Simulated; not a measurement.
# Cl_P in GaP (F-43m), charge −1, part 2 of 2

One charge state (−1) of a substitutional impurity in GaP (F-43m), run in a cell of 54 host atoms with 1 P taken out and 1 Cl put in.

Plane-wave PAW DFT, r2SCAN and HSE06; relaxation and single points of a defect supercell at fixed charge in a uniform background.

So far. Step 3 (Single point on the relaxed structure): Under r2SCAN at the first k-point of a 2×2×2 shifted mesh, the highest filled state is spin up, spread over 24 of 54 atoms, and the lowest empty one, 0.21 eV above it, is spin down, spread over 46 of 54 atoms.

## (4) Levels and charges at this geometry, HSE06

Level of this step: plane-wave PAW DFT, HSE06; single point of a supercell at fixed charge in a uniform background; PAW set soft_1.

Exact exchange opens the gap and lessens the self-interaction that spreads bound carriers; this run is a single point, since a relaxation would cost many times more. This run also reports how far each state near the gap is spread, and the spin density at the nuclei.

qm1_M1.hybm/input.yaml reads:

```yaml
crystal:
  checkpoint: "../qm1_M1.relax.run"
  host: checkpoint
total_charge: -1
basis:
  ecutwfc: 420
  xc_grid: 2
hamiltonian:
  xc: hse06
  pseudopotentials: { kind: paw, paw: { folder: soft_1 } }
kpoints:
  mp_grid: { grid: [2, 2, 2], shift: [0.5, 0.5, 0.5] }
magnetization:
  spin_polarized: true
  initial_magnetization: 1
  spin_locking: { lock_magnetization: hard }
scf:
  occupations: { method: fixed }
  max_iter: 60
output:
  forces: true
  charged_corrections:
    epsilon: 10.68
    static_epsilon: 12.72
    defect_position: [0.583333, 0.583333, 0.25]
  eigenvalues: true
  eigenstates: { localisation: true }
  efg: {}
checkpoint:
  write: "../qm1_M1.hybm.run"
  compress: false
  write_wavefunctions: false
  write_every: 100000
```

Command:

```
dft run input.yaml --threads 32 --pin off --max-ram 84787MiB --backend cuda --events-out ev --progress --plain --runs-dir out --max-vram 78GiB
```

Numbers of over 12 decimals in the logs are rounded to 6 here.

Output:

```text
[...]
davidson cushion auto → on  (no smearing: the cushion is to keep the highest requested band from converging to the state above it; pin scf.eigensolver.cushion to override)
[...]
Crystal: 54 atoms, lattice volume = 1093.658 Å³
Basis set: ecut = 420 eV, 21331 PW (Γ), exchange–correlation on 160×160×160 points (8 copies of the dense FFT grid, shifted against one another)
Bands: 299, of which v1, the nominal top of the filled ones, is band 245 counted from 1 (244 counted from 0)
Symmetry: 1 space group operations
[...]
k-points: 4 of 8 (time reversal used)
[...]
Starting moments: Σ|m| = 1 μB on 1 of 54 sites
[...]
iter 1 solved again at ethr=1.37e-2 eV; its pass at ethr=1.00e-1 eV (dr2=6.68e1 eV) is discarded
[...]
Magnetization: 1.0000 μB (245.0000 up, 244.0000 down)
Absolute magnetization: 1.1360 μB (∫|ρ↑−ρ↓|, with the PAW one-centre terms)
[...]
Per-site moments (μB) at R_I (Å): [(0.00115936, 0.972109), (0.000625624, 0.973551), (0.00045552, 0.973921), [... 6 left out ...]
Free energy (F): -122908.854185 eV
Frozen-core exchange: fock
[...]
Internal energy: -122908.854185 eV  (E = F + TS)
E sigma→0 (E₀):  -122908.854185 eV
Fermi energy:    8.842367 (↑ 8.842367, ↓ 8.766988) eV
[...]
--- Forces (eV/Å), atoms counted from 1 ---
  atom   1  Ga    -0.00034919     0.00170135    -0.00794262
  atom   2  P      0.00485385     0.00611680    -0.00108283
  [... 4 atoms left out ...]
  [... 48 more lines of this table ...]
  max |Σ_I F_I| component: 1.90e-5 eV/Å
[...]
E_corr1          = +0.188986  (monopole, q²α_M/2εL)
[...]
--- Band table (eV; the first three rows and the last of 8) ---
[...]
```

The job ended after 76 s (1 × NVIDIA GB200 with 32 threads of Arm Neoverse V2, shared host; peak memory 5.3 GiB).

Under HSE06 at a 2×2×2 shifted mesh the largest force component on this structure is 0.06 eV/Å.

Under HSE06 at the first k-point of a 2×2×2 shifted mesh, the highest filled state is spin up, spread over 24 of 54 atoms, and the lowest empty one, 0.31 eV above it, is spin down, spread over 47 of 54 atoms.

The largest moments in the atoms' spheres: Ga51 0.15, Cl26 0.05, P28 0.03, P32 0.03, P44 0.03, P20 0.01 μB.

Isotropic hyperfine couplings from the contact spin densities (Fermi contact term with core polarisation, no dipolar part), the largest:

| atom | isotope | distance from the centre (Å) | contact spin density (e/Å³) | A (MHz) |
| --- | --- | --- | --- | --- |
| Ga51 | 69Ga | 2.35 | 16.2 | 2588.7 |
| P32 | 31P | 3.86 | 0.512 | 137.4 |
| P28 | 31P | 3.87 | 0.512 | 137.4 |
| P44 | 31P | 3.86 | 0.512 | 137.3 |
| Ga15 | 69Ga | 5.94 | 0.771 | 122.9 |

From the caveats of place-levels on the HSE06 run of this state at a 2×2×2 shifted mesh, each cut to its opening words:

- charge −1 (1 μB): how wide its charge is, is not read beside other atoms or cores, and a band state would take no correction
- charge −1 (1 μB): a band-filling correction moves a carrier to the host's band edge, which changes its energy by -0.048 eV
- charge −1 (1 μB): its alignment with the host at atomic sites is doubtful: the mean over the far sites moves by +0.0608 eV from their farther parts to their nearer, more than [...]
- charge −1 (1 μB): it set out from the moments of a save, which an earlier run chose
- charge −1 (1 μB): flagged: stability check not made

## (5) Outcome

```json
{"charge": "−1", "total moment": "1.00 μB, locked in the input", "energy gained in the first finished relaxation of this state as set up": "1.47 eV, from the randomly displaced start", "largest displacement from the ideal sites (r2SCAN)": "0.57 Å", "neighbours of Cl26 (r2SCAN)": "Ga 2.50, Ga 2.50, Ga 2.50, Ga 2.92, P 3.45, P 3.45, P 3.45 Å", "move of Cl26 off its site": "0.57 Å", "highest filled state at the first k-point (r2SCAN, 2×2×2 shifted mesh)": "spin up, spread over 24 of 54 atoms", "lowest empty state at the first k-point (r2SCAN, 2×2×2 shifted mesh)": "0.21 eV above it, spin down, spread over 46 of 54 atoms", "largest moment in an atom's sphere (r2SCAN, 2×2×2 shifted mesh)": "0.15 μB on Ga51, 2.3 Å from the centre", "highest filled state at the first k-point (HSE06, 2×2×2 shifted mesh)": "spin up, spread over 24 of 54 atoms", "lowest empty state at the first k-point (HSE06, 2×2×2 shifted mesh)": "0.31 eV above it, spin down, spread over 47 of 54 atoms", "largest moment in an atom's sphere (HSE06, 2×2×2 shifted mesh)": "0.15 μB on Ga51, 2.3 Å from the centre"}
```

What this shows: At charge −1 the cell relaxes by 1.47 eV from its start (a figure that depends in part on that start) in its first finished relaxation; after the last one (r2SCAN) atoms stand up to 0.57 Å from the ideal sites; at the first k-point (r2SCAN, 2×2×2 shifted mesh) the highest filled state is spread over 24 of 54 atoms and the lowest empty one lies 0.21 eV above it. place-levels (HSE06) holds charge −1 at 1 μB, and puts (0/−1) at 2.38 eV (with band filling) above the valence top, with a gap of 2.29 eV. The energy fell by 1.470 eV from the randomly displaced start; against the sites as typed, Cl26 ends farthest off, by 0.57 Å, once the mean shift is taken out. Under r2SCAN at a 2×2×2 shifted mesh, the place-levels run that reads this state adds a band-filling term of -0.14 eV, which it does where it finds carriers beyond a band edge of the host. Under r2SCAN the spin or a carrier reads as spread out; as far as it is, those hyperfine couplings shrink as the cell grows and aren't those of a centre alone. Under HSE06 at a 2×2×2 shifted mesh, the place-levels run that reads this state adds a band-filling term of -0.05 eV, which it does where it finds carriers beyond a band edge of the host. Under HSE06 the spin or a carrier reads as spread out; as far as it is, those hyperfine couplings shrink as the cell grows and aren't those of a centre alone. Keep in mind (r2SCAN results): r2SCAN makes the gap too small and tends to spread out bound carriers.

[Logs are printed without paths, hosts, clocks, repeated set-up lines and the standing remarks that a program may print on its own settings, such as how far it seeks lower states.]

[Hosts, paths, dates, database ids (printed as entryN), source tags and the programs' standing remarks are cut or masked in the printed files.]

[A defect's name tells the site on which it was built; relaxed atoms can leave that site.]

[For some hosts the program warned that the k-mesh of the response run may be too coarse for force constants and the static dielectric constant; such warnings are not shown here.]
